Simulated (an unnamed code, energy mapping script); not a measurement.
**EuS: exchange couplings from total energies**

How strongly do the moments of EuS couple under LDA+U (6 eV)? The plan is to run several orders and fit a Heisenberg model.

Calculated with the unnamed code; LDA with U = 6 eV on Eu f, ortho-atomic projectors; plane waves, U on orthogonalised atomic orbitals unless named otherwise, collinear spin, no spin–orbit coupling.

**What experiment says.**

“Crystal-field mediated electronic transitions of EuS up to 35 GPa” (2022, pmc:8786971) quotes from earlier work for EuS, NaCl-type (B1) (quoted from earlier work): ordering temperature (Curie temperature) 16.2 K [Literature value quoted in the introduction; the same 16.2 K is also printed for EuSe and …].

The database entry behind the starting cell differs from later determinations by our own check (0.1 to 0.3 % short, probably kX units), so it need not match the best structure at ambient conditions.

### Step 1. Set-up

Symmetry: Fm-3m, No. 225, cubic system. The conventional cell has a = 5.957 Å, b = 5.957 Å, c = 5.957 Å, α = 90.00°, β = 90.00°, γ = 90.00°. Eu has 6 S at 2.98 Å nearest. Nearest to S lie 6 Eu at 2.98 Å. Farther neighbours and most contacts between anions are not listed.

Coordinates:

```cif
data_structure
_symmetry_space_group_name_H-M 'Fm-3m'
_symmetry_Int_Tables_number 225
_cell_length_a 5.9570
_cell_length_b 5.9570
_cell_length_c 5.9570
_cell_angle_alpha 90.000
_cell_angle_beta 90.000
_cell_angle_gamma 90.000
_cell_volume 211.39
loop_
_atom_site_label
_atom_site_type_symbol
_atom_site_symmetry_multiplicity
_atom_site_Wyckoff_symbol
_atom_site_fract_x
_atom_site_fract_y
_atom_site_fract_z
_atom_site_occupancy
Eu1 Eu 4 a 0.00000 0.00000 0.00000 1
S1 S 4 b 0.50000 0.00000 0.00000 1
```

The U corrects the self-interaction that lets semilocal functionals spread d and f electrons too far. Its value here is typed, not computed.

### Step 2. A run to fix the orbital filling

A corrected shell can settle in several orbital fillings. One parallel run, with an occupation width a fifth wider than the orders use, therefore is to supply the occupation matrices. All orders start from them.

Input file input.yaml:

```yaml
crystal:
  lattice:
    - [0.0, 2.9785, 2.9785]
    - [2.9785, 0.0, 2.9785]
    - [2.9785, 2.9785, 0.0]
  atoms:
    - { symbol: Eu, position: [0.0, 0.0, 0.0], spin: 7.0 }
    - { symbol: S, position: [0.5, 0.5, 0.5] }
magnetization:
  spin_polarized: true
kpoints:
  mp_grid: { grid: [8, 8, 8] }
hamiltonian:
  xc: lda
  hubbard:
    sites: [{ species: Eu, l: f, u_eff: 6.0 }]
    projectors: ortho-atomic
scf:
  occupations: { method: fermi_dirac, width: 0.06 }
output:
  eigenvalues: true
```

On the command line:

```sh
$ dft run input.yaml --threads 4 --pin off --max-ram 8192MiB --backend cpu --events-out ev --progress --plain --runs-dir out
```

Numbers of over 12 decimals in the logs are rounded to 6 here.

Log:

```text
Engine: dft, aarch64-unknown-linux-gnu
Pseudopotentials: kind: paw
Pseudopotential: Eu, paw, valence charge 17, recommended cutoff 420 eV (normal), Eu.paw
Pseudopotential: S, paw, valence charge 6, recommended cutoff 420 eV (normal), S.paw
Functional definition: SPW92
  exchange = slater_x
  correlation = pw_c
Crystal: 2 atoms, lattice volume = 52.847 Å³
Basis set: ecut = 420 eV, 1037 PW (Γ)
Bands: 22, of which v1, the nominal top of the filled ones, is band 12 counted from 1 (11 counted from 0)
Symmetry: 48 space group operations
Space group: Fm-3m (ITA 225), of the structure as read, at distance tolerance 3.8e-5 Å
Magnetic group: BNS 225.116 (UNI 1618), of the structure as read, at distance tolerance 3.8e-5 Å
k-points: 29 of 512
Non-local potential: Eu, projectors of the file, l = 0: 3, l = 1: 2, l = 2: 2, l = 3: 3
Non-local potential: S, projectors of the file, l = 0: 2, l = 1: 2, l = 2: 2
PAW form: soft (Blöchl's): semilocal exchange-correlation on the pseudo side does not see the compensation charge
PAW frozen core: Eu, regenerated for the run's functional, and the local potential with it (the file was generated under x = pbe(κ = 0.804, μ = 0.219515), c = pbe(β = 0.066725))
PAW frozen core: S, regenerated for the run's functional, and the local potential with it (the file was generated under x = pbe(κ = 0.804, μ = 0.219515), c = pbe(β = 0.066725))
PAW one-centre angular grid: Eu, 590 points (default); XC on 64 Gauss nodes
PAW one-centre angular grid: S, 110 points (default); XC on 64 Gauss nodes
Initial density: superposition of atomic densities (chi_scale 0.1, normalization cell)
Initial wavefunctions: pseudopotential atomic-orbital guess
Functional: x = slater, c = lda
SCF iter   1: F=—  HF=-9437.814572 eV  |F-HF|=—  |Δ(HF+E_count)|=         —  Δρ=5.74e-2 (↑5.74e-2 ↓3.41e-2)  dr2=2.12e0  dr2_m=5.36e-1  M=6.990 μB ∫|m|=7.069 μB  β_m=0.30  ethr=3.10e-3  ⟨swp⟩=5.9  Hψ=6531  notcnv=0  defer=4
preconditioner: auto → none  [insulator: Δε(μ)=0.157 eV  Ē_g=14.497 eV  σ=0.060 eV  W_gap=0.53  n_scr=14 (ndim 8)  ℏωp=23.4 eV  f_vac=0.000  D(μ)=0.23/eV (n_scr^D=0)  ε∞_Penn≈3.6]
SCF iter   2: F=—  HF=-9438.104132 eV  |F-HF|=—  |Δ(HF+E_count)|=   2.90e-1  Δρ=2.78e-2 (↑2.78e-2 ↓1.97e-2)  dr2=2.86e-1  dr2_m=2.02e-1  M=6.991 μB ∫|m|=7.085 μB  β_m=0.38  ethr=3.10e-3  ⟨swp⟩=3.2  Hψ=3360  notcnv=0
preconditioner: auto → Kerker (q_TF=auto, 2.375 Å⁻¹)  [metal: Δε(μ)=0.096 eV  Ē_g=14.268 eV  σ=0.060 eV  W_gap=0.36  n_scr=14 (ndim 8)  ℏωp=23.4 eV  f_vac=0.000  D(μ)=0.17/eV (n_scr^D=0)]
spin=Collinear: Kerker preconditioning applied to the charge; magnetization (m = ρ↑ − ρ↓) channel mixes plain (no charge-response kernel on spin).
[...]
preconditioner: auto → none  [insulator: Δε(μ)=0.512 eV  Ē_g=14.068 eV  σ=0.060 eV  W_gap=0.97  n_scr=14 (ndim 8)  ℏωp=23.4 eV  f_vac=0.000  D(μ)=0.00/eV (n_scr^D=0)  ε∞_Penn≈3.8]
SCF iter   2: F=—  HF=-9439.255421 eV  |F-HF|=—  |Δ(HF+E_count)|=   7.09e-6  Δρ=1.21e-4 (↑1.21e-4 ↓3.67e-5)  dr2=1.20e-5  dr2_m=1.04e-6  M=7.000 μB ∫|m|=7.122 μB  β_m=0.30  ethr=5.61e-9  ⟨swp⟩=2.8  Hψ=2342  notcnv=0
iter 3 met the thresholds in force, and the SCF goes on: an eigenvalue changes by 0.55 meV, over its tolerance of 0.50 meV (output.eigenvalues, Limitations)
SCF iter   3: F=-9439.255417 eV  HF=-9439.255417 eV  |F-HF|=2.18e-8  |Δ(HF+E_count)|=   4.79e-6  Δρ=1.35e-5 (↑1.35e-5 ↓1.10e-5)  dr2=6.25e-8  dr2_m=4.63e-8  M=7.000 μB ∫|m|=7.122 μB  β_m=0.29  ethr=4.35e-10  ⟨swp⟩=3.8  Hψ=5666  notcnv=0
SCF iter   4: F=-9439.255417 eV  HF=-9439.255417 eV  |F-HF|=1.11e-8  |Δ(HF+E_count)|=   3.74e-9  Δρ=8.74e-6 (↑8.74e-6 ↓7.59e-6)  dr2=1.06e-8  dr2_m=2.15e-8  M=7.000 μB ∫|m|=7.122 μB  ethr=2.72e-10  ⟨swp⟩=1.1  Hψ=3162  notcnv=0
SCF 1 converged in 4 iterations: F = -9439.255417 eV  dr2 = 1.06e-8
[...]
SCF converged after 12 iterations (8 of them in the search for the orbital order of the open f shells)
an eigenvalue changed by more than its tolerance at an iteration that met the thresholds in force, so the SCF went on 1 time: the last check found none over its tolerance
Magnetization: 7.0000 μB (15.0000 up, 8.0000 down)
Absolute magnetization: 7.1221 μB (∫|ρ↑−ρ↓|, with the PAW one-centre terms)
Spin contamination: 0.0082 ħ² per cell (⟨S²⟩ above its minimum at these occupations)
Per-site moments (μB) at R_I (Å): [(6.866753, 1.22863125), (-0.057020, 1.22863125)]
Free energy (F): -9439.255417 eV
Harris-Foulkes:  -9439.255417 eV  (|F-HF|=1.11e-8)
Internal energy: -9439.255341 eV  (E = F + TS)
E sigma→0 (E₀):  -9439.255379 eV
Entropy (-TS):   -0.000076 eV (-0.038 meV/atom)
Fermi energy:    9.017215 eV
--- Per-component energies (eV) ---
  E_band       = -23.445279
  E_kinetic    = 457.296965
  E_local      = -2175.041510  (includes V_loc(G=0)·N_el)
  E_nonlocal   = 517.456096
  E_hartree    = 862.811186
  E_xc         = -271.473600
  E_vxc        = -289.665292  (∫ρ·V_xc dr)
  E_hubbard    = 0.180278  (on-site DFT+U / exact-exchange correction)
  E_vhub       = -20.528779  (the Hubbard potential's part of the band-sum identity)
  E_paw        = -6762.128161  (= ΣΔE_a)
  E_vpaw       = -238.584909  (= ΣTr[D̂ρ^β])
  E_aug_tail   = 0.000001  (compensation charges beyond the density's cutoff)
  E_ewald      = -2069.644683
  E_core_change = 1.288086  (= ΣΔE_core)
  E_smearing   = -0.000076  (= −TS)
  E_closure    = 0.000000  (closes the sum)
  Σ components = -9439.255417   (vs F -9439.255417, Δ=0.00e0)
--- Band table (eV; the first three rows and the last of 58) ---
  k-point 0 ↑: bands = [... 8 lower, 7.6281, 7.8244, 7.8244, 7.8244, 8.7665, 8.7665, 8.7665, 10.8313, ... 6 higher]
  k-point 1 ↑: bands = [... 8 lower, 7.6387, 7.7999, 7.7999, 7.8252, 8.3704, 8.4964, 8.4964, 11.1757, ... 6 higher]
  k-point 2 ↑: bands = [... 8 lower, 7.6622, 7.7473, 7.7473, 7.8271, 7.9967, 8.0878, 8.0878, 11.5141, ... 6 higher]
  k-point 28 ↓: bands = [... 8 lower, 12.3089, 12.3089, 14.3025, 14.9483, 16.0957, 17.7732, 17.7732, 18.0779, ... 6 higher]
Occupation matrices written to <dir>
```

Elapsed: 2.6 s, on 4 threads of Arm Neoverse V2, shared host; peak memory 0.4 GiB; 8.8 s of CPU time.

This step gave:

* final state: ferromagnetic
* electrons in the corrected shells: 6.963 e
* largest moment: 6.867 μB

### Step 3. Run 1 (parallel; cell A, 4 atoms)

Each cell gets its own parallel run on the same mesh, so that most of the mesh error cancels in the differences.

Input file input.yaml:

```yaml
crystal:
  lattice:
    - [0.0, -2.9785, -2.9785]
    - [0.0, 2.9785, -2.9785]
    - [5.957, 0.0, 0.0]
  atoms:
    - { symbol: Eu, position: [0.5, 0.5, 0.5], spin: 7.0 }
    - { symbol: Eu, position: [0.0, 0.0, 0.0], spin: 7.0 }
    - { symbol: S, position: [0.5, 0.5, 0.0] }
    - { symbol: S, position: [0.0, 0.0, 0.5] }
magnetization:
  spin_polarized: true
kpoints:
  mp_grid: { grid: [6, 6, 5] }
hamiltonian:
  xc: lda
  hubbard:
    sites:
      - { species: Eu, l: f, u_eff: 6.0 }
      - { site: 0, l: f, u_eff: 6.0, starting_ns: [{ spin: up, occupation_matrix: eu1_major }, { spin: down, occupation_matrix: eu1_minor }] }
      - { site: 1, l: f, u_eff: 6.0, starting_ns: [{ spin: up, occupation_matrix: eu1_major }, { spin: down, occupation_matrix: eu1_minor }] }
    projectors: ortho-atomic
    occupation_matrices:
      eu1_major:
        matrix:
          - [0.991, 0.0, 0.0, 0.0, 0.0, 0.0, 0.0]
          - [0.0, 0.993, 0.0, 0.0, 0.0, 0.001, 0.0]
          - [0.0, 0.0, 0.993, 0.0, 0.0, 0.0, -0.001]
          - [0.0, 0.0, 0.0, 0.994, 0.0, 0.0, 0.0]
          - [0.0, 0.0, 0.0, 0.0, 0.994, 0.0, 0.0]
          - [0.0, 0.001, 0.0, 0.0, 0.0, 0.992, 0.0]
          - [0.0, 0.0, -0.001, 0.0, 0.0, 0.0, 0.992]
      eu1_minor:
        matrix:
          - [0.003, 0.0, 0.0, 0.0, 0.0, 0.0, 0.0]
          - [0.0, 0.002, 0.0, 0.0, 0.0, -0.001, 0.0]
          - [0.0, 0.0, 0.002, 0.0, 0.0, 0.0, 0.001]
          - [0.0, 0.0, 0.0, 0.001, 0.0, 0.0, 0.0]
          - [0.0, 0.0, 0.0, 0.0, 0.001, 0.0, 0.0]
          - [0.0, -0.001, 0.0, 0.0, 0.0, 0.002, 0.0]
          - [0.0, 0.0, 0.001, 0.0, 0.0, 0.0, 0.002]
scf:
  occupations: { method: fermi_dirac, width: 0.05 }
output:
  eigenvalues: true
```

Log:

```text
Warning: crystal.symmetry: narrowed to the stabiliser of the occupation matrices — unitary ops 32 → 16; lowered by the specified shells (site 0, l: f), (site 1, l: f); largest admitted image defect 4.4e-16, smallest excluded 4.8e-4 — at a rounding scale rather than a splitting's, so precision (not physics) most likely lowered the group: (i) a fixed point transcribed at too few decimals — re-emit the block at full precision (to 7 decimals or more, rounded to nearest) from a symmetrised source (a converged report's `n_mat` / `n_mat_spinor`) (of a frozen-density pass: in the run whose state it reads); [rest of the remark cut]
[...]
Crystal: 4 atoms, lattice volume = 105.695 Å³
Basis set: ecut = 420 eV, 2071 PW (Γ)
Bands: 36, of which v1, the nominal top of the filled ones, is band 23 counted from 1 (22 counted from 0)
Symmetry: 16 space group operations
k-points: 39 of 180
[...]
Starting moments: Σ|m| = 14 μB on 2 of 4 sites
[...]
SCF iter   1: F=—  HF=-18875.784739 eV  |F-HF|=—  |Δ(HF+E_count)|=         —  Δρ=2.87e-1 (↑2.87e-1 ↓2.13e-1)  dr2=6.21e0  dr2_m=6.02e1  M=14.000 μB ∫|m|=14.466 μB  β_m=1.00  ethr=3.10e-3  ⟨swp⟩=5.9  Hψ=10820  notcnv=0
[...]
spin=Collinear: Resta preconditioning applied to the charge; magnetization (m = ρ↑ − ρ↓) channel mixes plain (no charge-response kernel on spin).
SCF iter   2: F=—  HF=-18861.514984 eV  |F-HF|=—  |Δ(HF+E_count)|=    1.43e1  Δρ=4.93e-2 (↑4.93e-2 ↓2.01e-2)  dr2=1.55e0  dr2_m=1.02e0  M=14.000 μB ∫|m|=14.337 μB  β_m=1.00  ethr=3.10e-3  ⟨swp⟩=4.1  Hψ=7889  notcnv=0  defer=216
[...]
SCF iter   5: F=—  HF=-18876.303643 eV  |F-HF|=—  |Δ(HF+E_count)|=    4.35e0  Δρ=5.62e-3 (↑1.43e-3 ↓5.62e-3)  dr2=1.51e-2  dr2_m=1.16e-2  M=14.000 μB ∫|m|=14.261 μB  β_m=0.30  ethr=6.76e-5  ⟨swp⟩=3.6  Hψ=6911  notcnv=0  defer=218
[...]
spin-set hold released at iteration 5 (site moments contracting): the magnetisation degrees of freedom join the quasi-Newton model from the next iteration; the mixer history was flushed
SCF iter   6: F=—  HF=-18877.491866 eV  |F-HF|=—  |Δ(HF+E_count)|=    1.19e0  Δρ=5.23e-3 (↑3.52e-3 ↓5.23e-3)  dr2=2.15e-3  dr2_m=1.83e-2  M=14.000 μB ∫|m|=14.252 μB  β_m=0.60  ethr=3.27e-5  ⟨swp⟩=4.3  Hψ=6178  notcnv=0  defer=219
[...]
SCF iter  11: F=-18878.509964 eV  HF=-18878.509964 eV  |F-HF|=7.37e-9  |Δ(HF+E_count)|=   4.62e-7  Δρ=8.04e-6 (↑8.04e-6 ↓1.52e-6)  dr2=3.05e-8  dr2_m=2.03e-8  M=14.000 μB ∫|m|=14.244 μB  ethr=2.17e-10  ⟨swp⟩=13.1  Hψ=14202  notcnv=0
SCF 1 converged in 11 iterations: F = -18878.509964 eV  dr2 = 3.05e-8
[...]
SCF converged after 11 iterations
Magnetization: 14.0000 μB (30.0000 up, 16.0000 down)
Absolute magnetization: 14.2435 μB (∫|ρ↑−ρ↓|, with the PAW one-centre terms)
[...]
Per-site moments (μB) at R_I (Å): [(6.866797, 1.22863125), (6.866797, 1.22863125), (-0.056848, 1.22863125), (-0.056848, 1.22863125)]
Free energy (F): -18878.509964 eV
[...]
Internal energy: -18878.509881 eV  (E = F + TS)
E sigma→0 (E₀):  -18878.509922 eV
Entropy (-TS):   -0.000083 eV (-0.021 meV/atom)
Fermi energy:    9.013808 eV
[...]
--- Specified on-site occupations, and those of the state reported ---
  electrons in the specified blocks: 13.9240 specified, 13.9263 found
  site 0 (l=f) ↓: largest change of an orbital's occupation 0.0009; electrons 0.0130 specified, 0.0117 found; spectral distance 0.0010
[...]
site 0 (l=f) ↑: largest change of an orbital's occupation 0.0008; electrons 6.9490 specified, 6.9514 found; spectral distance 0.0012
[...]
--- Band table (eV; the first three rows and the last of 78) ---
  k-point 0 ↑: bands = [... 19 lower, 7.7643, 7.7643, 7.7921, 7.8252, 7.8252, 7.8255, 8.3595, 8.3595, ... 9 higher]
  k-point 1 ↑: bands = [... 19 lower, 7.7583, 7.7589, 7.7661, 7.8098, 7.8098, 7.8133, 8.3195, 8.3548, ... 9 higher]
  k-point 2 ↑: bands = [... 19 lower, 7.7545, 7.7545, 7.7753, 7.7753, 7.7829, 7.8148, 7.9626, 8.3676, ... 9 higher]
  k-point 38 ↓: bands = [... 19 lower, 13.1603, 14.2439, 14.2439, 15.0244, 15.0244, 16.0923, 16.0923, 17.0429, ... 9 higher]
Occupation matrices written to <dir>
```

Run time: 5.6 s. Hardware: 4 threads; peak memory 0.58 GiB; 20 s of CPU time.

Spin moment in the sphere by atom:

| atom | spin moment in the sphere (μB) |
| --- | --- |
| Eu1 | 6.87 |
| Eu2 | 6.87 |
| S3 | -0.06 |
| S4 | -0.06 |

The run ends ferromagnetic.

### Step 4. Order 2: compensated +−, cell A of 4 atoms

This order reverses 8 of the 12 neighbours at 4.21 Å, 0 of the 6 neighbours at 5.96 Å and 16 of the 24 neighbours at 7.30 Å, counted for an average magnetic atom.

Edit input.yaml of step 3 so:

```diff
@@ -7,3 +7,3 @@
     - { symbol: Eu, position: [0.5, 0.5, 0.5], spin: 7.0 }
-    - { symbol: Eu, position: [0.0, 0.0, 0.0], spin: 7.0 }
+    - { symbol: Eu, position: [0.0, 0.0, 0.0], spin: -7.0 }
     - { symbol: S, position: [0.5, 0.5, 0.0] }
@@ -20,3 +20,3 @@
       - { site: 0, l: f, u_eff: 6.0, starting_ns: [{ spin: up, occupation_matrix: eu1_major }, { spin: down, occupation_matrix: eu1_minor }] }
-      - { site: 1, l: f, u_eff: 6.0, starting_ns: [{ spin: up, occupation_matrix: eu1_major }, { spin: down, occupation_matrix: eu1_minor }] }
+      - { site: 1, l: f, u_eff: 6.0, starting_ns: [{ spin: up, occupation_matrix: eu1_minor }, { spin: down, occupation_matrix: eu1_major }] }
     projectors: ortho-atomic
```

Log:

```text
[...]
Crystal: 4 atoms, lattice volume = 105.695 Å³
Basis set: ecut = 420 eV, 2071 PW (Γ)
Bands: 36, of which v1, the nominal top of the filled ones, is band 23 counted from 1 (22 counted from 0)
Symmetry: 8 space group operations
k-points: 39 of 180
[...]
Starting moments: Σ|m| = 14 μB on 2 of 4 sites
[...]
SCF iter   1: F=—  HF=-18875.999505 eV  |F-HF|=—  |Δ(HF+E_count)|=         —  Δρ=2.53e-1 (↑2.53e-1 ↓2.53e-1)  dr2=6.26e0  dr2_m=6.03e1  M=0.000 μB ∫|m|=14.304 μB  β_m=1.00  ethr=3.10e-3  ⟨swp⟩=5.9  Hψ=5686  notcnv=0  defer=5
[...]
SCF iter  12: F=-18878.495882 eV  HF=-18878.495882 eV  |F-HF|=2.13e-9  |Δ(HF+E_count)|=   3.11e-8  Δρ=1.27e-6 (↑1.27e-6 ↓1.27e-6)  dr2=2.39e-9  dr2_m=6.49e-10  M=0.000 μB ∫|m|=14.077 μB  ethr=2.17e-10  ⟨swp⟩=16.1  Hψ=8010  notcnv=0
SCF 1 converged in 12 iterations: F = -18878.495882 eV  dr2 = 2.39e-9
[...]
SCF converged after 12 iterations
Magnetization: 0.0000 μB (23.0000 up, 23.0000 down)
Absolute magnetization: 14.0765 μB (∫|ρ↑−ρ↓|, with the PAW one-centre terms)
[...]
Per-site moments (μB) at R_I (Å): [(6.860370, 1.22863125), (-6.860370, 1.22863125), (0.019871, 1.22863125), (-0.019871, 1.22863125)]
Free energy (F): -18878.495882 eV
[...]
Internal energy: -18878.495878 eV  (E = F + TS)
E sigma→0 (E₀):  -18878.495880 eV
Entropy (-TS):   -0.000004 eV (-0.001 meV/atom)
Fermi energy:    9.011840 eV
[...]
--- Specified on-site occupations, and those of the state reported ---
  electrons in the specified blocks: 13.9240 specified, 13.9319 found
[...]
--- Band table (eV; the first three rows and the last of 78) ---
  k-point 0 ↑: bands = [... 19 lower, 7.9771, 8.4301, 8.5452, 8.5452, 9.4579, 10.9967, 11.4547, 11.4547, ... 9 higher]
  k-point 1 ↑: bands = [... 19 lower, 7.9135, 8.1063, 8.4898, 8.4898, 9.5895, 11.2427, 11.4261, 11.8833, ... 9 higher]
  k-point 2 ↑: bands = [... 19 lower, 7.8017, 7.9150, 8.4286, 8.4286, 9.9268, 10.7069, 11.9425, 12.5789, ... 9 higher]
  k-point 38 ↓: bands = [... 19 lower, 7.8195, 7.8195, 7.8395, 7.9704, 11.3230, 11.3230, 13.0331, 13.0331, ... 9 higher]
Occupation matrices written to <dir>
```

It took 2.7 s on 4 threads; peak memory 0.58 GiB.

Spin moment in the sphere by atom:

| atom | spin moment in the sphere (μB) |
| --- | --- |
| Eu1 | 6.86 |
| Eu2 | -6.86 |
| S3 | 0.02 |
| S4 | -0.02 |

The run ends antiferromagnetic, 7.02 meV a magnetic atom above the parallel order of its cell.

### Step 5. Parallel start in cell B (4 atoms)

A new cell needs its own zero of energy.

This run holds the same structure in another cell (c 5.957 → 7.296 Å, α 90.0 → 73.2°, β 90.0 → 73.2°, γ 90.0 → 60.0°).

Edit input.yaml of step 4 so:

```diff
@@ -3,9 +3,9 @@
     - [0.0, -2.9785, -2.9785]
-    - [0.0, 2.9785, -2.9785]
-    - [5.957, 0.0, 0.0]
+    - [-2.9785, 0.0, -2.9785]
+    - [2.9785, 2.9785, -5.957]
   atoms:
     - { symbol: Eu, position: [0.5, 0.5, 0.5], spin: 7.0 }
-    - { symbol: Eu, position: [0.0, 0.0, 0.0], spin: -7.0 }
-    - { symbol: S, position: [0.5, 0.5, 0.0] }
-    - { symbol: S, position: [0.0, 0.0, 0.5] }
+    - { symbol: Eu, position: [0.0, 0.0, 0.0], spin: 7.0 }
+    - { symbol: S, position: [0.75, 0.75, 0.75] }
+    - { symbol: S, position: [0.25, 0.25, 0.25] }
 magnetization:
@@ -13,3 +13,3 @@
 kpoints:
-  mp_grid: { grid: [6, 6, 5] }
+  mp_grid: { grid: [7, 7, 7] }
 hamiltonian:
@@ -20,3 +20,3 @@
       - { site: 0, l: f, u_eff: 6.0, starting_ns: [{ spin: up, occupation_matrix: eu1_major }, { spin: down, occupation_matrix: eu1_minor }] }
-      - { site: 1, l: f, u_eff: 6.0, starting_ns: [{ spin: up, occupation_matrix: eu1_minor }, { spin: down, occupation_matrix: eu1_major }] }
+      - { site: 1, l: f, u_eff: 6.0, starting_ns: [{ spin: up, occupation_matrix: eu1_major }, { spin: down, occupation_matrix: eu1_minor }] }
     projectors: ortho-atomic
```

Log:

```text
[...]
Crystal: 4 atoms, lattice volume = 105.695 Å³
Basis set: ecut = 420 eV, 2093 PW (Γ)
Bands: 36, of which v1, the nominal top of the filled ones, is band 23 counted from 1 (22 counted from 0)
Symmetry: 8 space group operations
k-points: 100 of 343
[...]
Starting moments: Σ|m| = 14 μB on 2 of 4 sites
[...]
k-point 0 ↑: bands = [... 19 lower, 7.6785, 7.7886, 7.7886, 7.8218, 7.8245, 7.8247, 7.8247, 7.8297, ... 9 higher]
  k-point 1 ↑: bands = [... 19 lower, 7.6859, 7.8089, 7.8089, 7.8162, 7.8162, 7.8248, 7.8294, 7.8296, ... 9 higher]
  k-point 2 ↑: bands = [... 19 lower, 7.7054, 7.7936, 7.7936, 7.8255, 7.8287, 7.8615, 7.8753, 7.8753, ... 9 higher]
  k-point 99 ↓: bands = [... 19 lower, 13.6924, 14.2537, 14.5528, 15.0477, 15.5261, 15.7620, 15.8910, 16.2888, ... 9 higher]
Occupation matrices written to <dir>
[key lines of the parts left out:]
SCF converged after 13 iterations
Magnetization: 14.0000 μB (30.0000 up, 16.0000 down)
Free energy (F): -18878.510735 eV
Fermi energy:    9.037549 eV
```

Wall time 19 s (4 threads); peak memory 0.9 GiB.

The run ends ferromagnetic. For each magnetic atom its energy differs from the parallel run of the first cell by -0.40 meV, an error that one common reference would have brought in.

(Part 1 of 3 ends here.)

[Logs and program files are shortened in this print: banners, set-up blocks, solver, clock and traceback lines can be left out without a mark of their own.]

[Logs are printed without paths, hosts, clocks, repeated set-up lines and the standing remarks that a program may print on its own settings, such as how far it seeks lower states.]

[Hosts, paths, dates, database ids (printed as entryN), source tags and the programs' standing remarks are cut or masked in the printed files.]

[Where a cell is said to come from a database of computed structures, the database is the Materials Project.]
